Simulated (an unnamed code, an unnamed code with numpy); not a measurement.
# AgRhO2: photoexcited carriers and the lattice, part 2 of 2

Aim: how do the phonons, stress and gap of AgRhO2 respond when electrons are lifted over the gap? The cell was relaxed beforehand at this level; its volume lies 9.2 % under that of the starting entry.

unnamed code; DFT LDA, scalar-relativistic, plane waves, PAW.

So far, gap on the ground-state mesh (eV): step 2 (tighter thresholds) 0.475; step 3 (ground state, excited electrons 0 e/cell) 0.476. The relaxed cell has a = 3.024, c = 18.342 Å (conventional setting).

## 4. Phonons, excited electrons 0 e/cell

The force constants come from forces on displaced atoms.

Input file input.yaml:

```yaml
crystal:
  lattice:
    - [1.5121814145, 0.8730583467, 6.1139531897]
    - [-1.5121814145, 0.8730583467, 6.1139531897]
    - [0.0, -1.7461166935, 6.1139531897]
  atoms:
    - { symbol: Ag, position: [1.0, 0.0, 0.0] }
    - { symbol: Rh, position: [0.5, 0.5, 0.5] }
    - { symbol: O, position: [0.8874978777, 0.8874978777, 0.8874978777] }
    - { symbol: O, position: [0.1125021223, 0.1125021223, 0.1125021223] }
kpoints:
  mp_grid: { grid: [15, 15, 15] }
hamiltonian:
  xc: lda
scf:
  occupations: { method: fermi_dirac, width: 0.1 }
  n_extra_bands: 10
output:
  eigenvalues: true
phonons:
  method: fd
  supercell: [1, 1, 1]
```

On the command line:

```sh
$ dft run input.yaml --threads 4 --pin off --max-ram 8192MiB --backend cpu --events-out ev --progress --plain --runs-dir out
```

Numbers of over 12 decimals in the logs are rounded to 6 here.

The log of the run:

```text
[...]
Crystal: 4 atoms, lattice volume = 48.431 Å³
Basis set: ecut = 420 eV, 939 PW (Γ)
Bands: 34, of which v1, the nominal top of the filled ones, is band 24 counted from 1 (23 counted from 0)
Symmetry: 12 space group operations
k-points: 344 of 3375
[...]
SCF iter   1: F=—  HF=-14844.619760 eV  |F-HF|=—  |Δ(HF+E_count)|=         —  Δρ=1.93e-2  dr2=1.42e-1  ethr=1.77e-3  ⟨swp⟩=5.5  Hψ=47977  notcnv=0  defer=243
[...]
SCF iter  10: F=-14844.581423 eV  HF=-14844.581423 eV  |F-HF|=0.00e0  |Δ(HF+E_count)|=  1.09e-11  Δρ=1.34e-7  dr2=5.18e-12  ethr=1.00e-12  ⟨swp⟩=8.8  Hψ=48246  notcnv=0
SCF 1 converged in 10 iterations: F = -14844.581423 eV  dr2 = 5.18e-12
[...]
Symmetry: 2 space group operations
k-points: 904 of 3375 (time reversal used)
[...]
SCF iter   9: F=-14844.581399 eV  HF=-14844.581399 eV  |F-HF|=3.64e-12  |Δ(HF+E_count)|=  1.46e-11  Δρ=1.18e-7  dr2=4.15e-12  ethr=1.00e-12  ⟨swp⟩=4.0  Hψ=119018  notcnv=0
SCF 2 converged in 9 iterations: F = -14844.581399 eV  dr2 = 4.15e-12
[...]
SCF iter  10: F=-14844.581334 eV  HF=-14844.581334 eV  |F-HF|=1.82e-12  |Δ(HF+E_count)|=  3.64e-12  Δρ=8.22e-8  dr2=1.16e-12  ethr=1.00e-12  ⟨swp⟩=5.0  Hψ=102337  notcnv=0
SCF 3 converged in 10 iterations: F = -14844.581334 eV  dr2 = 1.16e-12
[...]
SCF iter   9: F=-14844.581373 eV  HF=-14844.581373 eV  |F-HF|=0.00e0  |Δ(HF+E_count)|=  7.28e-12  Δρ=1.37e-7  dr2=1.95e-12  ethr=1.00e-12  ⟨swp⟩=4.0  Hψ=119979  notcnv=0
SCF 4 converged in 9 iterations: F = -14844.581373 eV  dr2 = 1.95e-12
[...]
SCF iter   6: F=-14844.581366 eV  HF=-14844.581366 eV  |F-HF|=1.82e-12  |Δ(HF+E_count)|=  1.82e-12  Δρ=1.00e-7  dr2=1.64e-12  ethr=1.00e-12  ⟨swp⟩=4.7  Hψ=99718  notcnv=0
SCF 5 converged in 6 iterations: F = -14844.581366 eV  dr2 = 1.64e-12
SCF converged after 10 iterations
Free energy (F): -14844.581423 eV
[...]
Internal energy: -14844.575856 eV  (E = F + TS)
E sigma→0 (E₀):  -14844.578640 eV
Entropy (-TS):   -0.005568 eV (-1.392 meV/atom)
Fermi energy:    14.477416 eV
[...]
--- Forces (eV/Å), atoms counted from 1 ---
  atom   1  Ag    -0.00000000    -0.00000000     0.00000000
  atom   2  Rh    -0.00000000    -0.00000000    -0.00000000
  atom   3  O     -0.00000000     0.00000000    -0.00242974
  atom   4  O      0.00000000    -0.00000000     0.00242974
  max |Σ_I F_I| component: 1.26e-28 eV/Å
--- Band table (eV; the first three rows and the last of 344) ---
  k-point 0: bands = [... 20 lower, 10.9029, 12.3002, 12.3002, 13.0297, 15.6641, 17.1748, 17.1748, 19.6409, ... 6 higher]
  k-point 1: bands = [... 20 lower, 10.8317, 12.4352, 12.4926, 13.0546, 15.7269, 16.9999, 17.1371, 19.8728, ... 6 higher]
  k-point 2: bands = [... 20 lower, 10.8221, 12.6420, 12.8750, 13.1332, 15.8536, 16.6470, 17.0386, 20.4206, ... 6 higher]
  k-point 343: bands = [... 20 lower, 11.6625, 12.4618, 12.5421, 14.0345, 16.1932, 16.9550, 17.0398, 18.4738, ... 6 higher]
--- Phonons: 4 displaced members + reference (amplitude 0.0025 Å, Σ member SCF iterations 34) ---
  symmetry images taken by strict's conditions (phonons.symmetry_images: auto; settled by no image being taken that strict refuses)
  ASR residual: 1.407e-3 → 0.000e0 eV/Å²; symmetrization residual: 1.077e-4 eV/Å²
  largest component of a force at the reference: 2.4e-3 eV/Å
  ASR residual per site (eV/Å²): 1.63e-4 1.41e-3 3.19e-4 3.19e-4
  Γ frequencies (cm⁻¹): 0.00 0.00 0.00 95.20 95.20 260.11 506.24 506.24 592.54 595.44 595.44 628.70
  density of states and harmonic sums: on the 24×24×24 q-mesh, interpolated from the force constants of a 1×1×1 supercell (no non-analytic term)
  largest difference from the sums on the solved wave vectors: F 4.12e-1 eV, S 6.71e-4 and C_V 2.58e-4 eV/K
  zero-point energy: 0.267171 eV/cell   skipped modes (ω ≤ 0): 3   left out of the sums: 1.81e-5 of the cell's modes: C_V's classical limit lies that fraction below 3 k_B per atom; for a crystal, a wire or a layer, F and S can be off by more, and a phonons.interpolated_qmesh denser along its periods is the remedy for the sampling
```

The job ended after 72 s (4 threads of Intel Xeon 6975P-C (Granite Rapids), shared host; peak memory 1.7 GiB).

This step gave:

* point group: -3m

## 5. Self-consistent run, excited carriers

Edit input.yaml of step 4 so:

```diff
@@ -15,8 +15,8 @@
 scf:
-  occupations: { method: fermi_dirac, width: 0.1 }
+  occupations: { method: fermi_dirac, width: 0.1, conduction_electrons: 0.08 }
   n_extra_bands: 10
 output:
+  forces: true
+  stress: true
   eigenvalues: true
-phonons:
-  method: fd
-  supercell: [1, 1, 1]
+  populations: true
```

The log of the run:

```text
[...]
Crystal: 4 atoms, lattice volume = 48.431 Å³
Basis set: ecut = 420 eV, 939 PW (Γ), FFT grids on a1−a3, a2−a3, a3
Bands: 35, of which v1, the nominal top of the filled ones, is band 24 counted from 1 (23 counted from 0)
Symmetry: 12 space group operations
[...]
k-points: 344 of 3375
[...]
k-point 2: bands = [... 20 lower, 10.8332, 12.6064, 12.8390, 13.1139, 15.8496, 16.6228, 17.0118, 20.4205, ... 7 higher]
  k-point 343: bands = [... 20 lower, 11.6566, 12.4283, 12.5087, 14.0041, 16.1923, 16.9279, 17.0188, 18.4679, ... 7 higher]
--- Löwdin populations: 4 sites ---
  site symbol       q [e]
     0     Ag     18.5045
     1     Rh     15.9936
     2      O      6.6633
     3      O      6.6633
  spilling = 0.003653 (of n_electrons = 48.000000)
[key lines of the parts left out:]
SCF converged after 10 iterations
Free energy (F): -14844.548641 eV
Fermi energy:    14.499577 (holes 14.167299, electrons 14.831855) eV
P = ⅓ Tr σ = 0.5175 GPa (5.175 kbar)
```

Elapsed: 5.9 s, on 4 threads; peak memory 0.71 GiB; 22 s of CPU time.

## 6. Phonons, excited electrons 0.08 e/cell

Edit input.yaml of step 5 so:

```diff
@@ -18,5 +18,5 @@
 output:
-  forces: true
-  stress: true
   eigenvalues: true
-  populations: true
+phonons:
+  method: fd
+  supercell: [1, 1, 1]
```

The log of the run:

```text
[...]
Crystal: 4 atoms, lattice volume = 48.431 Å³
Basis set: ecut = 420 eV, 939 PW (Γ)
Bands: 35, of which v1, the nominal top of the filled ones, is band 24 counted from 1 (23 counted from 0)
Symmetry: 12 space group operations
k-points: 344 of 3375
[...]
SCF iter   1: F=—  HF=-14849.565853 eV  |F-HF|=—  |Δ(HF+E_count)|=         —  Δρ=1.84e-1  dr2=4.94e1  ethr=3.10e-3  ⟨swp⟩=5.2  Hψ=45758  notcnv=0  defer=208
[...]
k-point 2: bands = [... 20 lower, 10.8332, 12.6064, 12.8391, 13.1140, 15.8497, 16.6228, 17.0118, 20.4205, ... 7 higher]
  k-point 343: bands = [... 20 lower, 11.6567, 12.4283, 12.5088, 14.0041, 16.1924, 16.9279, 17.0188, 18.4679, ... 7 higher]
[...]
ASR residual: 1.929e-3 → 0.000e0 eV/Å²; symmetrization residual: 8.632e-4 eV/Å²
  largest component of a force at the reference: 3.2e-2 eV/Å
  ASR residual per site (eV/Å²): 1.93e-3 9.70e-4 7.06e-4 7.06e-4
[...]
[key lines of the parts left out:]
SCF converged after 14 iterations
Free energy (F): -14844.548643 eV
Fermi energy:    14.499605 (holes 14.167332, electrons 14.831878) eV
```

The job ended after 71 s (4 threads; peak memory 1.7 GiB).

## 7. Self-consistent run, excited carriers

input.yaml, the sections that differ from step 6:

```yaml
scf:
  occupations: { method: fermi_dirac, width: 0.1, conduction_electrons: 0.24 }
  n_extra_bands: 10
output:
  forces: true
  stress: true
  eigenvalues: true
  populations: true
# crystal, kpoints, hamiltonian: as in step 6
# phonons: removed
```

The log of the run:

```text
[...]
Crystal: 4 atoms, lattice volume = 48.431 Å³
Basis set: ecut = 420 eV, 939 PW (Γ), FFT grids on a1−a3, a2−a3, a3
Bands: 35, of which v1, the nominal top of the filled ones, is band 24 counted from 1 (23 counted from 0)
Symmetry: 12 space group operations
[...]
k-points: 344 of 3375
[...]
k-point 2: bands = [... 20 lower, 10.8545, 12.5349, 12.7675, 13.0712, 15.8415, 16.5762, 16.9607, 20.4209, ... 7 higher]
  k-point 343: bands = [... 20 lower, 11.6438, 12.3626, 12.4436, 13.9402, 16.1895, 16.8762, 16.9797, 18.4567, ... 7 higher]
--- Löwdin populations: 4 sites ---
  site symbol       q [e]
     0     Ag     18.5106
     1     Rh     15.9818
     2      O      6.6628
     3      O      6.6628
  spilling = 0.003792 (of n_electrons = 48.000000)
[key lines of the parts left out:]
SCF converged after 11 iterations
Free energy (F): -14844.403149 eV
Fermi energy:    14.518833 (holes 13.965700, electrons 15.071966) eV
P = ⅓ Tr σ = 1.6402 GPa (16.402 kbar)
```

It took 5.4 s on 4 threads; peak memory 0.69 GiB; 20 s of CPU time.

## 8. Phonons, excited electrons 0.24 e/cell

Edit input.yaml of step 7 so:

```diff
@@ -18,5 +18,5 @@
 output:
-  forces: true
-  stress: true
   eigenvalues: true
-  populations: true
+phonons:
+  method: fd
+  supercell: [1, 1, 1]
```

The log of the run:

```text
[...]
Crystal: 4 atoms, lattice volume = 48.431 Å³
Basis set: ecut = 420 eV, 939 PW (Γ)
Bands: 35, of which v1, the nominal top of the filled ones, is band 24 counted from 1 (23 counted from 0)
Symmetry: 12 space group operations
k-points: 344 of 3375
[...]
SCF iter   1: F=—  HF=-14849.620442 eV  |F-HF|=—  |Δ(HF+E_count)|=         —  Δρ=1.85e-1  dr2=4.98e1  ethr=3.10e-3  ⟨swp⟩=5.2  Hψ=45758  notcnv=0  defer=208
[...]
k-point 2: bands = [... 20 lower, 10.8545, 12.5350, 12.7676, 13.0713, 15.8415, 16.5763, 16.9608, 20.4210, ... 7 higher]
  k-point 343: bands = [... 20 lower, 11.6439, 12.3627, 12.4437, 13.9403, 16.1896, 16.8763, 16.9798, 18.4567, ... 7 higher]
[...]
ASR residual: 8.202e-4 → 0.000e0 eV/Å²; symmetrization residual: 8.613e-4 eV/Å²
  largest component of a force at the reference: 8.1e-2 eV/Å
  ASR residual per site (eV/Å²): 8.20e-4 4.28e-4 9.85e-5 9.85e-5
[...]
[key lines of the parts left out:]
SCF converged after 14 iterations
Free energy (F): -14844.403150 eV
Fermi energy:    14.518906 (holes 13.965785, electrons 15.072027) eV
```

Wall time 71 s (4 threads); peak memory 1.7 GiB.

## 9. Self-consistent run, excited carriers

input.yaml, the sections that differ from step 8:

```yaml
scf:
  occupations: { method: fermi_dirac, width: 0.1, conduction_electrons: 0.6 }
  n_extra_bands: 10
output:
  forces: true
  stress: true
  eigenvalues: true
  populations: true
# crystal, kpoints, hamiltonian: as in step 8
# phonons: removed
```

The log of the run:

```text
[...]
Crystal: 4 atoms, lattice volume = 48.431 Å³
Basis set: ecut = 420 eV, 939 PW (Γ), FFT grids on a1−a3, a2−a3, a3
Bands: 35, of which v1, the nominal top of the filled ones, is band 24 counted from 1 (23 counted from 0)
Symmetry: 12 space group operations
[...]
k-points: 344 of 3375
[...]
k-point 2: bands = [... 20 lower, 10.8863, 12.3965, 12.6311, 12.9758, 15.8235, 16.4934, 16.8708, 20.4229, ... 7 higher]
  k-point 343: bands = [... 20 lower, 11.6087, 12.2431, 12.3260, 13.8092, 16.1793, 16.7855, 16.9153, 18.4365, ... 7 higher]
--- Löwdin populations: 4 sites ---
  site symbol       q [e]
     0     Ag     18.5192
     1     Rh     15.9544
     2      O      6.6642
     3      O      6.6642
  spilling = 0.004126 (of n_electrons = 48.000000)
[key lines of the parts left out:]
SCF converged after 11 iterations
Free energy (F): -14843.891055 eV
Fermi energy:    14.533688 (holes 13.686905, electrons 15.380471) eV
P = ⅓ Tr σ = 4.5444 GPa (45.444 kbar)
```

Wall time 6.8 s (4 threads); peak memory 0.71 GiB.

Forces of up to 0.11 eV/Å remain, so this geometry is not at rest at this level.

## 10. Phonons, excited electrons 0.6 e/cell

Edit input.yaml of step 9 so:

```diff
@@ -18,5 +18,5 @@
 output:
-  forces: true
-  stress: true
   eigenvalues: true
-  populations: true
+phonons:
+  method: fd
+  supercell: [1, 1, 1]
```

The log of the run:

```text
[...]
Crystal: 4 atoms, lattice volume = 48.431 Å³
Basis set: ecut = 420 eV, 939 PW (Γ)
Bands: 35, of which v1, the nominal top of the filled ones, is band 24 counted from 1 (23 counted from 0)
Symmetry: 12 space group operations
k-points: 344 of 3375
[...]
SCF iter   1: F=—  HF=-14849.653180 eV  |F-HF|=—  |Δ(HF+E_count)|=         —  Δρ=1.87e-1  dr2=5.09e1  ethr=3.10e-3  ⟨swp⟩=5.2  Hψ=45758  notcnv=0  defer=208
[...]
k-point 2: bands = [... 20 lower, 10.8863, 12.3965, 12.6311, 12.9758, 15.8236, 16.4934, 16.8708, 20.4230, ... 7 higher]
  k-point 343: bands = [... 20 lower, 11.6087, 12.2432, 12.3260, 13.8092, 16.1794, 16.7855, 16.9153, 18.4365, ... 7 higher]
[...]
ASR residual: 5.675e-4 → 0.000e0 eV/Å²; symmetrization residual: 1.885e-4 eV/Å²
  largest component of a force at the reference: 1.1e-1 eV/Å
  ASR residual per site (eV/Å²): 5.20e-4 5.67e-4 1.52e-4 1.52e-4
[...]
[key lines of the parts left out:]
SCF converged after 15 iterations
Free energy (F): -14843.891056 eV
Fermi energy:    14.533705 (holes 13.686924, electrons 15.380486) eV
```

It took 70 s on 4 threads; peak memory 1.7 GiB; 4.5 min of CPU time.

## 11. The series

This step: DFT LDA, scalar-relativistic, plane waves, PAW (unnamed code with numpy post-processing).

At the cell of the ground state; adiabatic phonons, no LO-TO term. Series, by row:

```
x electrons a cell held in the conduction bands (e/cell)  carriers (cm^-3)  pressure change (GPa)  gap between the band sets (eV)  Fermi level - valence top (eV)  largest force component (eV/Å)  highest Γ mode (cm⁻¹)  lowest optical Γ mode (cm⁻¹)  lowest mode off Γ (cm⁻¹)
                                                       0                 0                  0.035                          0.4757                               -                          0.0025                  628.7                          95.2                         -
                                                    0.08           1.65e21                   0.52                          0.4901                               -                          0.0322                  623.2                          93.1                         -
                                                    0.24           4.96e21                  1.642                           0.516                               -                          0.0811                  611.6                            88                         -
                                                     0.6           1.24e22                  4.547                          0.5593                               -                          0.1092                  586.2                          74.5                         -
```

Frequency against x electrons a cell held in the conduction bands:

```
x electrons a cell held in the conduction bands (e/cell)  highest Γ mode (cm⁻¹)  lowest optical Γ mode (cm⁻¹)
                                                   0.000                    629                          95.2
                                                   0.080                    623                          93.1
                                                   0.240                    612                            88
                                                   0.600                    586                          74.5
```

## 12. Summary of results

| Property | Result |
| --- | --- |
| x electrons a cell held in the conduction bands (e/cell), first and last | 0 and 0.6 |
| carriers (cm^-3), first and last | 0 and 1.24e22 |
| pressure change (GPa), first and last | 0.035 and 4.547 |
| gap between the band sets (eV), first and last | 0.4757 and 0.5593 |
| largest force component (eV/Å), first and last | 0.0025 and 0.1092 |
| highest Γ mode (cm⁻¹), first and last | 628.7 and 586.2 |
| lowest optical Γ mode (cm⁻¹), first and last | 95.2 and 74.5 |

**Reading.** With 0.6 excited electrons a cell the highest zone-centre frequency falls by 6.8 %. The highest zone-centre frequency goes from 629 to 586 cm⁻¹ at the last point. At the last point the carriers raise the mean pressure on the clamped cell by 4.5 GPa. Frequencies are ranked by size, not followed by pattern, so where modes cross a single mode can soften far more than these figures show. In the members of the series only the zone centre was solved for the phonons. The ions stay at their ground-state places. The gap column is the Kohn–Sham value and leaves out the change in screened exchange among the carriers. Electrons and holes keep separate Fermi levels, as after a light pulse and before recombination. Spin–orbit coupling is left out, which can shift and split bands of the heavier elements.

[Launcher and loader lines and one remark on files are left out of these logs.]

[Logs are printed without paths, hosts, clocks, repeated set-up lines and the standing remarks that a program may print on its own settings, such as how far it seeks lower states.]

[Hosts, paths, dates, database ids (printed as entryN), source tags and the programs' standing remarks are cut or masked in the printed files.]
